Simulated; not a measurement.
## Rb2LiAlF6 (Fm-3m):N_F, thermodynamic levels from a 40-atom cell

Charge states of N_F in Rb2LiAlF6 (Fm-3m), set against the band edges. Model: a cell of 40 host atoms with 1 F taken out and 1 N put in.

Main program and level: unnamed code; place-levels on PBEsol runs: charge-transition levels and formation energies with image-charge correction and potential alignment at the atomic sites; PAW set soft_1.

## (1) Set-up

The cell holds 40 atoms: 8 Rb, 4 Li, 4 Al, 23 F and 1 N. Its edges and angles: a = 8.068 Å, b = 8.068 Å, c = 8.068 Å, α = 90.0°, β = 90.0°, γ = 90.0°. It derives from Rb2LiAlF6 (space group Fm-3m). Nearest the centre at fractional (0.772, 0.500, 0.500): N28 at 0.00 Å, Al14 at 1.84 Å, Li12 at 2.20 Å, F33 at 2.60 Å, F38 at 2.60 Å, F22 at 2.60 Å, F30 at 2.60 Å, Rb7 at 2.86 Å.

The host's dielectric constants go in as inputs: 2.22 for the electrons alone, 10.83 with the ions, computed on the host (DFPT, PBEsol).

The cell's shortest repeat is 8.1 Å.

## (2) Charge states

A transition level is the Fermi level at which two charge states cost the same, so each charge needs its own total energy, at its own relaxed structure.

Each atom starts 0.05 Å or so off its site in a random direction: a symmetric start keeps its symmetry, and would miss off-centre moves and Jahn–Teller distortions. Forces are taken at one point at (¼, ¼, ¼). The cell holds 2 electrons more than the neutral one, with a uniform background that keeps it neutral on the whole.

The sampling was tested on the host first: at the k-points planned (1x1x1 shifted 0.25 0.25 0.25) its energy lies 0.000 eV an atom from the dense-mesh value, under the bound of 0.02 eV set for this test; that bounds the host's error, not the defect's.

One of the inputs; charge, spin and start change from state to state.

Input file qm2.relax/input.yaml:

```yaml
crystal:
  lattice:
    - [8.06774247, 0.0, 0.0]
    - [0.0, 8.06774247, 0.0]
    - [0.0, 0.0, 8.06774247]
  atoms:
    - { symbol: Rb, position: [0.25, 0.25, 0.75] }
    - { symbol: Rb, position: [0.25, 0.75, 0.25] }
    - { symbol: Rb, position: [0.75, 0.25, 0.25] }
    - { symbol: Rb, position: [0.75, 0.75, 0.75] }
    - { symbol: Rb, position: [0.25, 0.25, 0.25] }
    - { symbol: Rb, position: [0.25, 0.75, 0.75] }
    - { symbol: Rb, position: [0.75, 0.25, 0.75] }
    - { symbol: Rb, position: [0.75, 0.75, 0.25] }
    - { symbol: Li, position: [0.0, 0.0, 0.5] }
    - { symbol: Li, position: [0.0, 0.5, 0.0] }
    - { symbol: Li, position: [0.5, 0.0, 0.0] }
    - { symbol: Li, position: [0.5, 0.5, 0.5] }
    - { symbol: Al, position: [0.0, 0.0, 0.0] }
    - { symbol: Al, position: [0.0, 0.5, 0.5] }
    - { symbol: Al, position: [0.5, 0.0, 0.5] }
    - { symbol: Al, position: [0.5, 0.5, 0.0] }
    - { symbol: F, position: [0.22791825, 0.0, 0.0] }
    - { symbol: F, position: [0.22791825, 0.5, 0.5] }
    - { symbol: F, position: [0.72791825, 0.0, 0.5] }
    - { symbol: F, position: [0.72791825, 0.5, 0.0] }
    - { symbol: F, position: [0.0, 0.0, 0.22791825] }
    - { symbol: F, position: [0.0, 0.5, 0.72791825] }
    - { symbol: F, position: [0.5, 0.0, 0.72791825] }
    - { symbol: F, position: [0.5, 0.5, 0.22791825] }
    - { symbol: F, position: [0.27208175, 0.0, 0.5] }
    - { symbol: F, position: [0.27208175, 0.5, 0.0] }
    - { symbol: F, position: [0.77208175, 0.0, 0.0] }
    - { symbol: "N", position: [0.77208175, 0.5, 0.5] }
    - { symbol: F, position: [0.0, 0.22791825, 0.0] }
    - { symbol: F, position: [0.0, 0.72791825, 0.5] }
    - { symbol: F, position: [0.5, 0.22791825, 0.5] }
    - { symbol: F, position: [0.5, 0.72791825, 0.0] }
    - { symbol: F, position: [0.0, 0.27208175, 0.5] }
    - { symbol: F, position: [0.0, 0.77208175, 0.0] }
    - { symbol: F, position: [0.5, 0.27208175, 0.0] }
    - { symbol: F, position: [0.5, 0.77208175, 0.5] }
    - { symbol: F, position: [0.0, 0.0, 0.77208175] }
    - { symbol: F, position: [0.0, 0.5, 0.27208175] }
    - { symbol: F, position: [0.5, 0.0, 0.27208175] }
    - { symbol: F, position: [0.5, 0.5, 0.77208175] }
  host:
    repeats: [1, 1, 1]
    atoms:
      - { symbol: Rb, position: [0.25, 0.25, 0.75] }
      - { symbol: Rb, position: [0.25, 0.75, 0.25] }
      # ... 38 more atoms of the perfect host
total_charge: -2
basis:
  ecutwfc: 420
  xc_grid: 2
hamiltonian:
  xc: pbesol
  pseudopotentials: { kind: paw, paw: { folder: soft_1 }, xc_functional: pbe }
kpoints:
  mp_grid: { grid: [1, 1, 1], shift: [0.25, 0.25, 0.25] }
scf:
  occupations: { method: fixed }
  max_iter: 80
output:
  forces: true
  charged_corrections:
    epsilon: 2.22
    static_epsilon: 10.83
    defect_position: [0.772082, 0.5, 0.5]
relax:
  f_tol: 0.01
  max_steps: 80
  random_displacement: { amplitude: 0.05, seed: 7215 }
checkpoint:
  write: "../qm2.relax.run"
  compress: false
  write_wavefunctions: true
  write_every: 100000
```

On the command line:

```bash
$ dft run input.yaml --threads 4 --pin off --max-ram 15073MiB --backend cpu --events-out ev --progress --plain --runs-dir out
```

The run of this state that the levels use, under PBEsol:

Input file qm2.point/input.yaml:

```yaml
crystal:
  checkpoint: "../qm2.relax.run"
  host: checkpoint
total_charge: -2
basis:
  ecutwfc: 420
  xc_grid: 2
hamiltonian:
  xc: pbesol
  pseudopotentials: { kind: paw, paw: { folder: soft_1 }, xc_functional: pbe }
kpoints:
  mp_grid: { grid: [1, 1, 1], shift: [0.25, 0.25, 0.25] }
scf:
  occupations: { method: fermi_dirac, width: 0.01 }
  max_iter: 80
output:
  forces: true
  eigenvalues: true
  charged_corrections:
    epsilon: 2.22
    static_epsilon: 10.83
    defect_position: [0.772082, 0.5, 0.5]
  eigenstates: { localisation: true }
  populations: true
  band_densities: [{ bands: [v1, v1] }, { bands: [c1, c1] }]
  write_density: true
  write_potential: true
  volumetric_format: npy
  elf: true
checkpoint:
  read: "../qm2.relax.run"
  write: "../qm2.point.run"
  compress: false
  write_wavefunctions: false
  write_every: 100000
```

Relaxations under PBEsol at one point at (¼, ¼, ¼); times on 4 threads of Arm Neoverse V1, shared host:

| charge | moment (μB) | occupations | outcome | steps | largest displacement against the far atoms (Å) | time |
| --- | --- | --- | --- | --- | --- | --- |
| −2 | 0 | fixed | converged | 10 | 0.34 | 41 s |
| −1 | 1 | fixed | converged | 12 | 0.20 | 2.1 min |
| 0 | 0 | fixed | not converged | 3 | - | 60 s |
| 0 | 0 | fermi-dirac | converged | 8 | 0.07 | 46 s |
| 0 | 2 | fixed | converged | 10 | 0.09 | 69 s |

Single points under PBEsol at one point at (¼, ¼, ¼); times on 4 threads of Arm Neoverse V1, shared host:

| charge | moment (μB) | occupations | outcome | time |
| --- | --- | --- | --- | --- |
| −2 | 0 | fermi-dirac | converged | 5.9 s |
| −1 | 1 | fermi-dirac | converged | 13 s |
| 0 | 0 | fermi-dirac | converged | 5.6 s |
| 0 | 2 | fermi-dirac | converged | 14 s |

Distances (Å) from N28 to the nearest atoms after relaxation with PBEsol:

| charge | moment (μB) | 1. | 2. | 3. | 4. | 5. | 6. |
| --- | --- | --- | --- | --- | --- | --- | --- |
| −2 | 0 | Al 1.75 | Li 1.81 | Rb 2.74 | Rb 2.75 | Rb 2.75 | Rb 2.75 |
| −1 | 1 | Al 1.85 | Li 1.93 | F 2.73 | F 2.73 | Rb 2.79 | Rb 2.79 |
| 0 | 0 | Al 1.95 | Li 2.12 | F 2.68 | F 2.68 | F 2.68 | F 2.68 |
| 0 | 2 | Al 1.97 | Li 2.13 | F 2.69 | F 2.69 | F 2.70 | F 2.70 |

## (3) place-levels, PBEsol, one point at (¼, ¼, ¼)

A charged cell interacts with its images and the background, and its potential has another zero than the host's. place-levels removes the first by a point-charge model, screened by the static dielectric constant since the ions have relaxed around the charge, and the second by comparing potentials at atoms far from the defect.

The host is a run of the defect-free crystal in the same cutoffs, grids and k-points, so that basis and sampling errors cancel in part in the differences. Its band edges come from a run of the primitive cell that searches the zone for them. Chemical potentials are energies per atom of F (F2 molecule) and N (N2 molecule), run with the same functional and cutoff.

Input file levels.point.yaml:

```yaml
host:
  run: host.point.run
  levels_from: { run: edges.point.run }
states: [qm2.point.run, qm1_M1.point.run, q0.point.run, q0_M2.point.run]
geometry_from:
  qm2.point.run: qm2.relax.run
  qm1_M1.point.run: qm1_M1.relax.run
  q0.point.run: q0.relax_smeared.run
  q0_M2.point.run: q0_M2.relax.run
  host.point.run: host.relax.run
chemical_potentials:
  F:
    energy: -797.650638
    dataset: "<sha256 of the dataset>"
  "N":
    energy: -378.476431
    dataset: "<sha256 of the dataset>"
epsilon: 2.22
static_epsilon: 10.83
vertical:
  - { from: qm2.point.run, to: qm2.point_neutral.run }
  - { from: qm1_M1.point.run, to: qm1_M1.point_neutral.run }
```

On the command line:

```bash
$ dft place-levels levels.point.yaml -- --threads 4 --pin off --max-ram 15073MiB
```

Numbers of over 12 decimals in the logs are rounded to 6 here.

What it wrote:

```text
[... repeated set-up lines and file paths are left out, and long positions are rounded to six places ...]
(0/-1) 4.494 eV above the valence edge, 3.025 eV under the conduction edge
(-1/-2) 6.112 eV above the valence edge, 1.406 eV under the conduction edge
formation energy of charge 0: +8.074 eV with the Fermi level at the valence edge
formation energy of charge -1: +12.568 eV with the Fermi level at the valence edge
formation energy of charge -2: +18.680 eV with the Fermi level at the valence edge
vertical -2 to 0: no energy, since no alignment is typed
  the change from vertical[0].from (qm2.point.run) to vertical[0].to (qm2.point_neutral.run): by its potential at epsilon 2.22 it stands at 0.787 0.500 0.501, with an rms radius of about 2.0 Å (0.9 1.3 1.2 Å across the planes of the cell's vectors); [...]
vertical -1 to 0: no energy, since no alignment is typed
  the change from vertical[1].from (qm1_M1.point.run) to vertical[1].to (qm1_M1.point_neutral.run): by its potential at epsilon 2.22 it stands at 0.784 0.500 0.500, with an rms radius of about 1.8 Å (0.8 1.0 1.2 Å across the planes of the cell's vectors); [...]
  edges by pbesol of host.levels_from (edges.point.run), its mesh sampled to repeats of 34.23 Å (the valence edge +0.072 eV and the conduction edge -0.747 eV from those of the host's own run), gap 7.519 eV; the host is sampled to repeats of 11.41 Å
  the defect's cells are sampled to repeats of 11.41 Å, like sampling
  charge 0: +0.000 eV for its dipole among its images, +0.002 omitted
  charge -1: -47483.3413 eV with its correction of +0.276 eV, at epsilon 10.83, aligned at sites: -0.0418 eV, mean over 24 atomic sites at or beyond 4.03 Å from the defect at [0.7721, 0.5000, 0.5000], with +0.000000 for the charge's moments and without [...]
  charge -2: -47474.7959 eV with its correction of +1.107 eV, at epsilon 10.83, aligned at sites: -0.0857 eV, mean over 24 atomic sites at or beyond 4.03 Å from the defect at [0.7721, 0.5000, 0.5000], with +0.000000 for the charge's moments and without [...]
  charge 0: states[2] (q0.point.run) stands 1.414 eV higher, with a moment of 0.00 μB against 2.00
  states[2] (q0.point.run): levels filled in part (TS 0.028 eV): its energy is of no whole electron's
  of states[3] (q0_M2.point.run): its displacements don't fall off away from the defect: farther atoms stand 0.021 Å off the host's places. [...]
  of states[1] (qm1_M1.point.run): its displacements don't fall off away from the defect: farther atoms stand 0.021 Å off the host's places. [...]
  of states[0] (qm2.point.run): it parts from the run that its charge is read beside by 2 carriers, of which the mean alone is read, by its potential at epsilon 2.22, taken for that of held ions (one typed too small widens it): that is narrow, but one of them [...]
  of states[2] (q0.point.run): its displacements don't fall off away from the defect: farther atoms stand 0.018 Å off the host's places. [...]
  of vertical[0].from (qm2.point.run): it parts from the run that its charge is read beside by 2 carriers, of which the mean alone is read, by its potential at epsilon 2.22, taken for that of held ions (one typed too small widens it): that is narrow, but one [...]
  vertical[0].to (qm2.point_neutral.run): levels filled in part (TS 0.028 eV): its energy is of no whole electron's
  of vertical[1].from (qm1_M1.point.run): its displacements don't fall off away from the defect: farther atoms stand 0.021 Å off the host's places. [...]
  vertical[1].to (qm1_M1.point_neutral.run): levels filled in part (TS 0.028 eV): its energy is of no whole electron's
  of vertical[1].to (qm1_M1.point_neutral.run): its displacements don't fall off away from the defect: farther atoms stand 0.021 Å off the host's places. [...]
```

It took 0.4 s on 4 threads of Arm Neoverse V1, shared host.

Under PBEsol the gap is 7.52 eV, (0/−1) 4.49, (−1/−2) 6.11 eV.

Levels between the charges placed, in eV above the valence top:

|  | gap (eV) | (0/−1) | (−1/−2) |
| --- | --- | --- | --- |
| PBEsol | 7.52 | 4.49 | 6.11 |

Corrections by state:

| charge | moment (μB) | image terms and alignment (eV) | band filling (eV) | ε used | over the lowest of its charge, as the program ranks them, band filling apart (eV) |
| --- | --- | --- | --- | --- | --- |
| 0 | 2.0 | 0.000 | - | - | 0.000 |
| −1 | 1.0 | 0.276 | - | 10.83 | 0.000 |
| −2 | 0.0 | 1.107 | - | 10.83 | 0.000 |
| 0 | 0.0 | 0.000 | - | - | 1.414 |

The charged structures listed were also run neutral, and place-levels reads from each pair, by the potential or the spins, how wide the charge is by which they differ; that can be the carrier of either run.

| charge | rms radius (Å) | spread where it is widest against the cell (Å) | wide from (Å) | reading |
| --- | --- | --- | --- | --- |
| −1 | 1.8 | 1.21 | 1.40 | narrow |
| −2 | 2.0 | 1.25 | 1.40 | narrow |

The neutral runs of these pairs need not share the spin of the lowest neutral state, and very wide values only mean spread over the cell.

From the program's caveats on the states, each cut to its opening words:

- charge 0 (2 μB), −1 (1 μB): its displacements don't fall off away from the defect: farther atoms stand 0.021 Å off the host's places
- charge 0 (2 μB), −1 (1 μB): flagged: stability check not made
- charge −2: it parts from the run that its charge is read beside by 2 carriers, of which the mean alone is read, by its potential at epsilon 2.22, taken for that of held [...]
- charge 0: its displacements don't fall off away from the defect: farther atoms stand 0.018 Å off the host's places

Chemical potentials of the elements' reference phases, run alike. Formation energies (elemental references), with the Fermi level at the valence top and at the conduction bottom (gap 7.52 eV):

| charge | at valence top (eV) | at conduction bottom (eV) | correction included (eV) |
| --- | --- | --- | --- |
| 0 | 8.07 | 8.07 | 0.00 |
| −1 | 12.57 | 5.05 | 0.28 |
| −2 | 18.68 | 3.64 | 1.11 |

```csv
Fermi level (eV),lowest formation energy (eV)
0.00,8.07
0.68,8.07
1.37,8.07
2.05,8.07
2.73,8.07
3.41,8.07
4.10,8.07
4.79,7.78
5.47,7.10
6.15,6.37
6.84,5.01
7.52,3.64
```

## (4) place-levels, PBEsol, cutoff 250

Input file qm2.s0/input.yaml:

```yaml
crystal:
  checkpoint: "../qm2.relax.run"
  host: checkpoint
total_charge: -2
basis:
  ecutwfc: 250
  xc_grid: 2
hamiltonian:
  xc: pbesol
  pseudopotentials: { kind: paw, paw: { folder: soft_1 }, xc_functional: pbe }
kpoints:
  mp_grid: { grid: [1, 1, 1], shift: [0.25, 0.25, 0.25] }
scf:
  occupations: { method: fermi_dirac, width: 0.01 }
  max_iter: 80
output:
  forces: true
  eigenvalues: true
  charged_corrections:
    epsilon: 2.22
    static_epsilon: 10.83
    defect_position: [0.772082, 0.5, 0.5]
checkpoint:
  write: "../qm2.s0.run"
  compress: false
  write_wavefunctions: false
  write_every: 100000
```

It took 5 s on 4 threads; peak memory 0.55 GiB.

Input file levels.s0.yaml:

```yaml
host:
  run: host.s0.run
  levels_from: { run: edges.s0.run }
states: [qm2.s0.run, qm1_M1.s0.run, q0.s0.run, q0_M2.s0.run]
geometry_from:
  qm2.s0.run: qm2.relax.run
  qm1_M1.s0.run: qm1_M1.relax.run
  q0.s0.run: q0.relax_smeared.run
  q0_M2.s0.run: q0_M2.relax.run
  host.s0.run: host.relax.run
```

On the command line:

```bash
$ dft place-levels levels.s0.yaml -- --threads 4 --pin off --max-ram 15073MiB
```

What it wrote:

```text
(0/-1) 4.536 eV above the valence edge, 2.946 eV under the conduction edge
(-1/-2) 6.203 eV above the valence edge, 1.278 eV under the conduction edge
  edges by pbesol of host.levels_from (edges.s0.run), its mesh sampled to repeats of 34.23 Å (the valence edge +0.087 eV and the conduction edge -0.762 eV from those of the host's own run), gap 7.481 eV; the host is sampled to repeats of 11.41 Å
[... the lines on each state left out ...]
```

Elapsed: 0.27 s, on 4 threads.

Under PBEsol the gap is 7.48 eV, (0/−1) 4.54, (−1/−2) 6.20 eV; the stage before (PBEsol) gave a gap of 7.52 eV and levels within 0.09 eV of these.

## (5) place-levels, PBEsol, cutoff 300

qm2.s1/input.yaml, as its differences from qm2.s0/input.yaml of step 4:

```diff
@@ -5,3 +5,3 @@
 basis:
-  ecutwfc: 250
+  ecutwfc: 300
   xc_grid: 2
@@ -23,3 +23,3 @@
 checkpoint:
-  write: "../qm2.s0.run"
+  write: "../qm2.s1.run"
   compress: false
```

It took 5.8 s on 4 threads; peak memory 0.61 GiB.

Input file levels.s1.yaml:

```yaml
host:
  run: host.s1.run
  levels_from: { run: edges.s1.run }
states: [qm2.s1.run, qm1_M1.s1.run, q0.s1.run, q0_M2.s1.run]
geometry_from:
  qm2.s1.run: qm2.relax.run
  qm1_M1.s1.run: qm1_M1.relax.run
  q0.s1.run: q0.relax_smeared.run
  q0_M2.s1.run: q0_M2.relax.run
  host.s1.run: host.relax.run
```

On the command line:

```bash
$ dft place-levels levels.s1.yaml -- --threads 4 --pin off --max-ram 15073MiB
```

What it wrote:

```text
(0/-1) 4.494 eV above the valence edge, 3.002 eV under the conduction edge
(-1/-2) 6.115 eV above the valence edge, 1.382 eV under the conduction edge
[...]
[... the lines on each state left out ...]
```

The job ended after 0.27 s (4 threads).

Under PBEsol the gap is 7.50 eV, (0/−1) 4.49, (−1/−2) 6.11 eV; the stage before (PBEsol) gave a gap of 7.48 eV and levels within 0.09 eV of these.

## (6) Levels against the band edges, PBEsol, cutoff 350

qm2.s2/input.yaml, as its differences from qm2.s1/input.yaml of step 5:

```diff
@@ -5,3 +5,3 @@
 basis:
-  ecutwfc: 300
+  ecutwfc: 350
   xc_grid: 2
@@ -23,3 +23,3 @@
 checkpoint:
-  write: "../qm2.s1.run"
+  write: "../qm2.s2.run"
   compress: false
```

The job ended after 7.2 s (4 threads; peak memory 0.68 GiB; 26 s of CPU time).

Input file levels.s2.yaml:

```yaml
host:
  run: host.s2.run
  levels_from: { run: edges.s2.run }
states: [qm2.s2.run, qm1_M1.s2.run, q0.s2.run, q0_M2.s2.run]
geometry_from:
  qm2.s2.run: qm2.relax.run
  qm1_M1.s2.run: qm1_M1.relax.run
  q0.s2.run: q0.relax_smeared.run
  q0_M2.s2.run: q0_M2.relax.run
  host.s2.run: host.relax.run
```

On the command line:

```bash
$ dft place-levels levels.s2.yaml -- --threads 4 --pin off --max-ram 15073MiB
```

What it wrote:

```text
(0/-1) 4.496 eV above the valence edge, 3.024 eV under the conduction edge
(-1/-2) 6.117 eV above the valence edge, 1.404 eV under the conduction edge
[...]
[... the lines on each state left out ...]
```

Wall time 0.27 s (4 threads).

Under PBEsol the gap is 7.52 eV, (0/−1) 4.50, (−1/−2) 6.12 eV; the stage before (PBEsol) gave a gap of 7.50 eV and levels within 0.00 eV of these.

(Part 1 of 2 ends here.)

[Logs are printed without paths, hosts, clocks, repeated set-up lines and the standing remarks that a program may print on its own settings, such as how far it seeks lower states.]

[Hosts, paths, dates, database ids (printed as entryN), source tags and the programs' standing remarks are cut or masked in the printed files.]

[Where a table of states has a column of steps, it counts the stored structures, which are thinned; the runs took as many ionic steps or more.]

[A defect's name tells the site on which it was built; relaxed atoms can leave that site.]

[For some hosts the program warned that the k-mesh of the response run may be too coarse for force constants and the static dielectric constant; such warnings are not shown here.]
